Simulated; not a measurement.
# TiClO: which magnetic order is lowest, part 2 of 3

Aim: find out whether TiClO carries moments, and which collinear order costs least.

Plane-wave spin-polarised DFT; first run at r²SCAN with U = 1.5 eV on Ti d; each input names its own settings.

So far, largest site moment (μB): step 2 (run 1 (ferro ++)) 0.690; step 3 (start 2: antiferro +−) 0.686; step 4 (start 3: antiferro q=(0,1/2,0) +−+−) 0.688.

The database entry behind the starting cell differs from later determinations by our own check (old inner coordinates), so it need not match the best structure at ambient conditions.

## Step 5: Order 4, typed as antiferro q=(1/2,1/2,0) +−+−

Level of this step: r²SCAN with U = 1.5 eV on Ti d; plane-wave spin-polarised DFT, collinear, default PAW files, self-consistent single point.

The density is converged from the given moments; the state reached depends on that start.

The shells start from the occupation matrices of the lowest run so far, in the hope that the orders share one orbital state.

The cell is doubled to 12 atoms to hold this order.

This run holds the same structure in another cell (a 3.380 → 6.760 Å, b 7.580 → 5.078 Å, γ 90.0 → 48.3°).

Input file input.yaml:

```yaml
crystal:
  lattice:
    - [6.76, 0.0, 0.0]
    - [3.38, 3.79, 0.0]
    - [0.0, 0.0, 8.03]
  atoms:
    - { symbol: Ti, position: [0.75, 0.5, 0.122], spin: 1.0 }
    - { symbol: Ti, position: [0.25, 0.5, 0.122], spin: -1.0 }
    - { symbol: Ti, position: [0.25, 0.0, 0.878], spin: 1.0 }
    - { symbol: Ti, position: [0.75, 0.0, 0.878], spin: -1.0 }
    - { symbol: Cl, position: [0.0, 0.5, 0.32] }
    - { symbol: Cl, position: [0.5, 0.5, 0.32] }
    - { symbol: Cl, position: [0.0, 0.0, 0.68] }
    - { symbol: Cl, position: [0.5, 0.0, 0.68] }
    - { symbol: O, position: [0.0, 0.5, 0.935] }
    - { symbol: O, position: [0.5, 0.5, 0.935] }
    - { symbol: O, position: [0.0, 0.0, 0.065] }
    - { symbol: O, position: [0.5, 0.0, 0.065] }
magnetization:
  spin_polarized: true
kpoints:
  mp_grid: { grid: [6, 8, 4] }
hamiltonian:
  xc: r2scan
  hubbard:
    occupation_matrices:
      a0_more:
        matrix:
          - [0.8276, 0.0, 0.0, -0.2989, 0.0]
          - [0.0, 0.1984, 0.0, 0.0, 0.0]
          - [0.0, 0.0, 0.1336, 0.0, 0.0]
          - [-0.2989, 0.0, 0.0, 0.4172, 0.0]
          - [0.0, 0.0, 0.0, 0.0, 0.1202]
      a0_less:
        matrix:
          - [0.0933, 0.0, 0.0, 0.0644, 0.0]
          - [0.0, 0.1923, 0.0, 0.0, 0.0]
          - [0.0, 0.0, 0.1159, 0.0, 0.0]
          - [0.0644, 0.0, 0.0, 0.1926, 0.0]
          - [0.0, 0.0, 0.0, 0.0, 0.1063]
      a1_more:
        matrix:
          - [0.8276, 0.0, 0.0, -0.2989, 0.0]
          - [0.0, 0.1984, 0.0, 0.0, 0.0]
          - [0.0, 0.0, 0.1336, 0.0, 0.0]
          - [-0.2989, 0.0, 0.0, 0.4172, 0.0]
          - [0.0, 0.0, 0.0, 0.0, 0.1202]
      a1_less:
        matrix:
          - [0.0933, 0.0, 0.0, 0.0644, 0.0]
          - [0.0, 0.1923, 0.0, 0.0, 0.0]
          - [0.0, 0.0, 0.1159, 0.0, 0.0]
          - [0.0644, 0.0, 0.0, 0.1926, 0.0]
          - [0.0, 0.0, 0.0, 0.0, 0.1063]
    sites:
      - { site: 0, l: d, u_eff: 1.5, starting_ns: [{ spin: up, occupation_matrix: a0_more }, { spin: down, occupation_matrix: a0_less }] }
      - { site: 1, l: d, u_eff: 1.5, starting_ns: [{ spin: up, occupation_matrix: a0_less }, { spin: down, occupation_matrix: a0_more }] }
      - { site: 2, l: d, u_eff: 1.5, starting_ns: [{ spin: up, occupation_matrix: a1_more }, { spin: down, occupation_matrix: a1_less }] }
      - { site: 3, l: d, u_eff: 1.5, starting_ns: [{ spin: up, occupation_matrix: a1_less }, { spin: down, occupation_matrix: a1_more }] }
    projectors: ortho-atomic
scf:
  occupations: { method: fermi_dirac, width: 0.02 }
  lower_state_search: "off"
checkpoint:
  write: ground.run
  compress: false
  write_wavefunctions: false
  write_every: 100000
```

Run with:

```
$ dft run input.yaml --threads 4 --pin off --max-ram 8192MiB --backend cpu --events-out ev --progress --plain --runs-dir out
```

Numbers of over 12 decimals in the logs are rounded to 6 here.

What it wrote:

```text
[...]
Crystal: 12 atoms, lattice volume = 205.732 Å³
Basis set: ecut = 500 eV, 5245 PW (Γ), exchange–correlation on 200×160×240 points (64 copies of the dense FFT grid, shifted against one another)
Bands: 64, of which v1, the nominal top of the filled ones, is band 50 counted from 1 (49 counted from 0)
Symmetry: 4 space group operations
[...]
k-points: 78 of 192
[...]
Free energy (F): -16643.034197 eV
[...]
Internal energy: -16643.034197 eV  (E = F + TS)
E sigma→0 (E₀):  -16643.034197 eV
Fermi energy:    7.540852 eV
[...]
--- Specified on-site occupations, and those of the state reported ---
  electrons in the specified blocks: 9.5896 specified, 9.5947 found
[...]
Occupation matrices written to <dir>
[key lines of the parts left out:]
SCF converged after 18 iterations
Magnetization: 0.0000 μB (50.0000 up, 50.0000 down)
```

Elapsed: 77 s, on 4 threads of Arm Neoverse V1, shared host; peak memory 2.7 GiB.

The run ends antiferromagnetic, with moments up to 0.662 μB, 7.90 meV an atom below the first run in free energy.

## Step 6: Order 5, typed as antiferro q=(1/2,0,0) +−+−

To compare like with like, the orbital state of the lowest run so far is carried over.

This order needs a doubled cell of 12 atoms.

This run holds the same structure in another cell (b 5.078 → 3.790 Å, γ 48.3 → 90.0°).

Input file input.yaml:

```yaml
crystal:
  lattice:
    - [6.76, 0.0, 0.0]
    - [0.0, 3.79, 0.0]
    - [0.0, 0.0, 8.03]
  atoms:
    - { symbol: Ti, position: [0.0, 0.5, 0.122], spin: 1.0 }
    - { symbol: Ti, position: [0.5, 0.5, 0.122], spin: -1.0 }
    - { symbol: Ti, position: [0.25, 0.0, 0.878], spin: 1.0 }
    - { symbol: Ti, position: [0.75, 0.0, 0.878], spin: -1.0 }
    - { symbol: Cl, position: [0.25, 0.5, 0.32] }
    - { symbol: Cl, position: [0.75, 0.5, 0.32] }
    - { symbol: Cl, position: [0.0, 0.0, 0.68] }
    - { symbol: Cl, position: [0.5, 0.0, 0.68] }
    - { symbol: O, position: [0.25, 0.5, 0.935] }
    - { symbol: O, position: [0.75, 0.5, 0.935] }
    - { symbol: O, position: [0.0, 0.0, 0.065] }
    - { symbol: O, position: [0.5, 0.0, 0.065] }
magnetization:
  spin_polarized: true
kpoints:
  mp_grid: { grid: [5, 8, 4] }
hamiltonian:
  xc: r2scan
  hubbard:
    occupation_matrices:
      a0_more:
        matrix:
          - [0.8306, 0.0, 0.0, -0.2899, 0.0039]
          - [0.0, 0.1963, 0.001, 0.0, 0.0]
          - [0.0, 0.001, 0.1321, 0.0, 0.0]
          - [-0.2899, 0.0, 0.0, 0.3984, -0.0017]
          - [0.0039, 0.0, 0.0, -0.0017, 0.1215]
      a0_less:
        matrix:
          - [0.1036, 0.0, 0.0, 0.0687, 0.0002]
          - [0.0, 0.1974, -0.0008, 0.0, 0.0]
          - [0.0, -0.0008, 0.1177, 0.0, 0.0]
          - [0.0687, 0.0, 0.0, 0.1941, -0.0003]
          - [0.0002, 0.0, 0.0, -0.0003, 0.1071]
      a1_more:
        matrix:
          - [0.8306, 0.0, 0.0, -0.2899, 0.0039]
          - [0.0, 0.1963, 0.001, 0.0, 0.0]
          - [0.0, 0.001, 0.1321, 0.0, 0.0]
          - [-0.2899, 0.0, 0.0, 0.3984, -0.0017]
          - [0.0039, 0.0, 0.0, -0.0017, 0.1215]
      a1_less:
        matrix:
          - [0.1036, 0.0, 0.0, 0.0687, 0.0002]
          - [0.0, 0.1974, -0.0008, 0.0, 0.0]
          - [0.0, -0.0008, 0.1177, 0.0, 0.0]
          - [0.0687, 0.0, 0.0, 0.1941, -0.0003]
          - [0.0002, 0.0, 0.0, -0.0003, 0.1071]
    sites:
      - { site: 0, l: d, u_eff: 1.5, starting_ns: [{ spin: up, occupation_matrix: a0_more }, { spin: down, occupation_matrix: a0_less }] }
      - { site: 1, l: d, u_eff: 1.5, starting_ns: [{ spin: up, occupation_matrix: a0_less }, { spin: down, occupation_matrix: a0_more }] }
      - { site: 2, l: d, u_eff: 1.5, starting_ns: [{ spin: up, occupation_matrix: a1_more }, { spin: down, occupation_matrix: a1_less }] }
      - { site: 3, l: d, u_eff: 1.5, starting_ns: [{ spin: up, occupation_matrix: a1_less }, { spin: down, occupation_matrix: a1_more }] }
    projectors: ortho-atomic
scf:
  occupations: { method: fermi_dirac, width: 0.02 }
  lower_state_search: "off"
checkpoint:
  write: ground.run
  compress: false
  write_wavefunctions: false
  write_every: 100000
```

What it wrote:

```text
[...]
Free energy (F): -16643.036327 eV
[...]
Internal energy: -16643.036327 eV  (E = F + TS)
E sigma→0 (E₀):  -16643.036327 eV
Fermi energy:    7.484302 eV
[...]
--- Specified on-site occupations, and those of the state reported ---
  electrons in the specified blocks: 9.5952 specified, 9.5949 found
[...]
Occupation matrices written to <dir>
[key lines of the parts left out:]
SCF converged after 18 iterations
Magnetization: 0.0000 μB (50.0000 up, 50.0000 down)
```

Run time: 80 s. Hardware: 4 threads; peak memory 2.7 GiB; 5.2 min of CPU time.

The run ends antiferromagnetic, with moments up to 0.662 μB, 8.08 meV an atom below the first run in free energy.

## Step 7: Order 6, typed as antiferro q=(1/2,1/2,0) +−+−

An open shell under U can end in several orbital states, so this order is run again from the occupation matrices of the lowest run so far.

Input file input.yaml:

```yaml
crystal:
  lattice:
    - [6.76, 0.0, 0.0]
    - [3.38, 3.79, 0.0]
    - [0.0, 0.0, 8.03]
  atoms:
    - { symbol: Ti, position: [0.75, 0.5, 0.122], spin: 1.0 }
    - { symbol: Ti, position: [0.25, 0.5, 0.122], spin: -1.0 }
    - { symbol: Ti, position: [0.25, 0.0, 0.878], spin: 1.0 }
    - { symbol: Ti, position: [0.75, 0.0, 0.878], spin: -1.0 }
    - { symbol: Cl, position: [0.0, 0.5, 0.32] }
    - { symbol: Cl, position: [0.5, 0.5, 0.32] }
    - { symbol: Cl, position: [0.0, 0.0, 0.68] }
    - { symbol: Cl, position: [0.5, 0.0, 0.68] }
    - { symbol: O, position: [0.0, 0.5, 0.935] }
    - { symbol: O, position: [0.5, 0.5, 0.935] }
    - { symbol: O, position: [0.0, 0.0, 0.065] }
    - { symbol: O, position: [0.5, 0.0, 0.065] }
magnetization:
  spin_polarized: true
kpoints:
  mp_grid: { grid: [6, 8, 4] }
hamiltonian:
  xc: r2scan
  hubbard:
    occupation_matrices:
      a0_more:
        matrix:
          - [0.8303, -0.0019, 0.0, -0.2896, 0.0001]
          - [-0.0019, 0.1963, 0.0, 0.0007, 0.0]
          - [0.0, 0.0, 0.1317, 0.0, -0.0007]
          - [-0.2896, 0.0007, 0.0, 0.3994, -0.0001]
          - [0.0001, 0.0, -0.0007, -0.0001, 0.1216]
      a0_less:
        matrix:
          - [0.1032, 0.0001, 0.0, 0.0683, 0.0]
          - [0.0001, 0.1973, 0.0, 0.0003, 0.0]
          - [0.0, 0.0, 0.118, 0.0, 0.0004]
          - [0.0683, 0.0003, 0.0, 0.1939, 0.0]
          - [0.0, 0.0, 0.0004, 0.0, 0.107]
      a1_more:
        matrix:
          - [0.8303, -0.0019, 0.0, -0.2896, 0.0001]
          - [-0.0019, 0.1963, 0.0, 0.0007, 0.0]
          - [0.0, 0.0, 0.1317, 0.0, -0.0007]
          - [-0.2896, 0.0007, 0.0, 0.3994, -0.0001]
          - [0.0001, 0.0, -0.0007, -0.0001, 0.1216]
      a1_less:
        matrix:
          - [0.1032, 0.0001, 0.0, 0.0683, 0.0]
          - [0.0001, 0.1973, 0.0, 0.0003, 0.0]
          - [0.0, 0.0, 0.118, 0.0, 0.0004]
          - [0.0683, 0.0003, 0.0, 0.1939, 0.0]
          - [0.0, 0.0, 0.0004, 0.0, 0.107]
    sites:
      - { site: 0, l: d, u_eff: 1.5, starting_ns: [{ spin: up, occupation_matrix: a0_more }, { spin: down, occupation_matrix: a0_less }] }
      - { site: 1, l: d, u_eff: 1.5, starting_ns: [{ spin: up, occupation_matrix: a0_less }, { spin: down, occupation_matrix: a0_more }] }
      - { site: 2, l: d, u_eff: 1.5, starting_ns: [{ spin: up, occupation_matrix: a1_more }, { spin: down, occupation_matrix: a1_less }] }
      - { site: 3, l: d, u_eff: 1.5, starting_ns: [{ spin: up, occupation_matrix: a1_less }, { spin: down, occupation_matrix: a1_more }] }
    projectors: ortho-atomic
scf:
  occupations: { method: fermi_dirac, width: 0.02 }
  lower_state_search: "off"
checkpoint:
  write: ground.run
  compress: false
  write_wavefunctions: false
  write_every: 100000
```

What it wrote:

```text
[...]
Crystal: 12 atoms, lattice volume = 205.732 Å³
Basis set: ecut = 500 eV, 5245 PW (Γ), exchange–correlation on 200×160×240 points (64 copies of the dense FFT grid, shifted against one another)
Bands: 64, of which v1, the nominal top of the filled ones, is band 50 counted from 1 (49 counted from 0)
Symmetry: 2 space group operations
k-points: 100 of 192
[...]
Free energy (F): -16643.034197 eV
[...]
Internal energy: -16643.034197 eV  (E = F + TS)
E sigma→0 (E₀):  -16643.034197 eV
Fermi energy:    7.540857 eV
[...]
--- Specified on-site occupations, and those of the state reported ---
  electrons in the specified blocks: 9.5948 specified, 9.5947 found
[...]
Occupation matrices written to <dir>
[key lines of the parts left out:]
SCF converged after 18 iterations
Magnetization: 0.0000 μB (50.0000 up, 50.0000 down)
```

It took 97 s on 4 threads; peak memory 3.1 GiB; 6.3 min of CPU time.

The run ends antiferromagnetic, with moments up to 0.662 μB, 7.90 meV an atom below the first run in free energy.

It ends on the same state as the earlier run of this order.

## Step 8: Run 7 (ferro ++)

The same order again, its shells started from the orbital state of the lowest run.

Input file input.yaml:

```yaml
crystal:
  lattice:
    - [3.38, 0.0, 0.0]
    - [0.0, 3.79, 0.0]
    - [0.0, 0.0, 8.03]
  atoms:
    - { symbol: Ti, position: [0.0, 0.5, 0.122], spin: 1.0 }
    - { symbol: Ti, position: [0.5, 0.0, 0.878], spin: 1.0 }
    - { symbol: Cl, position: [0.5, 0.5, 0.32] }
    - { symbol: Cl, position: [0.0, 0.0, 0.68] }
    - { symbol: O, position: [0.5, 0.5, 0.935] }
    - { symbol: O, position: [0.0, 0.0, 0.065] }
magnetization:
  spin_polarized: true
kpoints:
  mp_grid: { grid: [10, 8, 4] }
hamiltonian:
  xc: r2scan
  hubbard:
    occupation_matrices:
      a0_more:
        matrix:
          - [0.8303, -0.0019, 0.0, -0.2896, 0.0001]
          - [-0.0019, 0.1963, 0.0, 0.0007, 0.0]
          - [0.0, 0.0, 0.1317, 0.0, -0.0007]
          - [-0.2896, 0.0007, 0.0, 0.3994, -0.0001]
          - [0.0001, 0.0, -0.0007, -0.0001, 0.1216]
      a0_less:
        matrix:
          - [0.1032, 0.0001, 0.0, 0.0683, 0.0]
          - [0.0001, 0.1973, 0.0, 0.0003, 0.0]
          - [0.0, 0.0, 0.118, 0.0, 0.0004]
          - [0.0683, 0.0003, 0.0, 0.1939, 0.0]
          - [0.0, 0.0, 0.0004, 0.0, 0.107]
      a1_more:
        matrix:
          - [0.8303, -0.0019, 0.0, -0.2896, 0.0001]
          - [-0.0019, 0.1963, 0.0, 0.0007, 0.0]
          - [0.0, 0.0, 0.1317, 0.0, -0.0007]
          - [-0.2896, 0.0007, 0.0, 0.3994, -0.0001]
          - [0.0001, 0.0, -0.0007, -0.0001, 0.1216]
      a1_less:
        matrix:
          - [0.1032, 0.0001, 0.0, 0.0683, 0.0]
          - [0.0001, 0.1973, 0.0, 0.0003, 0.0]
          - [0.0, 0.0, 0.118, 0.0, 0.0004]
          - [0.0683, 0.0003, 0.0, 0.1939, 0.0]
          - [0.0, 0.0, 0.0004, 0.0, 0.107]
    sites:
      - { site: 0, l: d, u_eff: 1.5, starting_ns: [{ spin: up, occupation_matrix: a0_more }, { spin: down, occupation_matrix: a0_less }] }
      - { site: 1, l: d, u_eff: 1.5, starting_ns: [{ spin: up, occupation_matrix: a1_more }, { spin: down, occupation_matrix: a1_less }] }
    projectors: ortho-atomic
scf:
  occupations: { method: fermi_dirac, width: 0.02 }
  lower_state_search: "off"
checkpoint:
  write: ground.run
  compress: false
  write_wavefunctions: false
  write_every: 100000
```

What it wrote:

```text
[...]
Crystal: 6 atoms, lattice volume = 102.866 Å³
Basis set: ecut = 500 eV, 2605 PW (Γ), exchange–correlation on 100×120×240 points (64 copies of the dense FFT grid, shifted against one another)
Bands: 32, of which v1, the nominal top of the filled ones, is band 25 counted from 1 (24 counted from 0)
Symmetry: 2 space group operations
k-points: 164 of 320
[...]
Free energy (F): -8321.469710 eV
[...]
Internal energy: -8321.469710 eV  (E = F + TS)
E sigma→0 (E₀):  -8321.469710 eV
Fermi energy:    7.543104 eV
[...]
--- Specified on-site occupations, and those of the state reported ---
  electrons in the specified blocks: 4.7974 specified, 4.7951 found
[...]
Occupation matrices written to <dir>
[key lines of the parts left out:]
SCF converged after 15 iterations
Magnetization: 2.0000 μB (26.0000 up, 24.0000 down)
```

The job ended after 61 s (4 threads; peak memory 1.5 GiB; 4 min of CPU time).

The run ends ferromagnetic, with moments up to 0.690 μB.

It ends on the same state as the earlier run of this order.

## Step 9: Run 8 (antiferro +−)

The same order again, its shells started from the orbital state of the lowest run.

input.yaml: that of step 8 with these lines changed.

```diff
@@ -7,3 +7,3 @@
     - { symbol: Ti, position: [0.0, 0.5, 0.122], spin: 1.0 }
-    - { symbol: Ti, position: [0.5, 0.0, 0.878], spin: 1.0 }
+    - { symbol: Ti, position: [0.5, 0.0, 0.878], spin: -1.0 }
     - { symbol: Cl, position: [0.5, 0.5, 0.32] }
@@ -50,3 +50,3 @@
       - { site: 0, l: d, u_eff: 1.5, starting_ns: [{ spin: up, occupation_matrix: a0_more }, { spin: down, occupation_matrix: a0_less }] }
-      - { site: 1, l: d, u_eff: 1.5, starting_ns: [{ spin: up, occupation_matrix: a1_more }, { spin: down, occupation_matrix: a1_less }] }
+      - { site: 1, l: d, u_eff: 1.5, starting_ns: [{ spin: up, occupation_matrix: a1_less }, { spin: down, occupation_matrix: a1_more }] }
     projectors: ortho-atomic
```

What it wrote:

```text
[...]
Crystal: 6 atoms, lattice volume = 102.866 Å³
Basis set: ecut = 500 eV, 2605 PW (Γ), exchange–correlation on 100×120×240 points (64 copies of the dense FFT grid, shifted against one another)
Bands: 32, of which v1, the nominal top of the filled ones, is band 25 counted from 1 (24 counted from 0)
Symmetry: 1 space group operations
[...]
Free energy (F): -8321.468922 eV
[...]
Internal energy: -8321.468922 eV  (E = F + TS)
E sigma→0 (E₀):  -8321.468922 eV
Fermi energy:    7.634179 eV
[...]
--- Specified on-site occupations, and those of the state reported ---
  electrons in the specified blocks: 4.7974 specified, 4.7930 found
[...]
Occupation matrices written to <dir>
[key lines of the parts left out:]
SCF converged after 16 iterations
Magnetization: 0.0000 μB (25.0000 up, 25.0000 down)
```

Elapsed: 1.9 min, on 4 threads; peak memory 1.5 GiB.

The run ends antiferromagnetic, with moments up to 0.686 μB, 0.131 meV an atom above the first run in free energy.

It ends on the same state as the earlier run of this order.

(Part 2 of 3 ends here.)

[Logs and program files are shortened in this print: banners, set-up blocks, solver, clock and traceback lines can be left out without a mark of their own.]

[Logs are printed without paths, hosts, clocks, repeated set-up lines and the standing remarks that a program may print on its own settings, such as how far it seeks lower states.]

[Hosts, paths, dates, database ids (printed as entryN), source tags and the programs' standing remarks are cut or masked in the printed files.]

[Where a cell is said to come from a database of computed structures, the database is the Materials Project.]
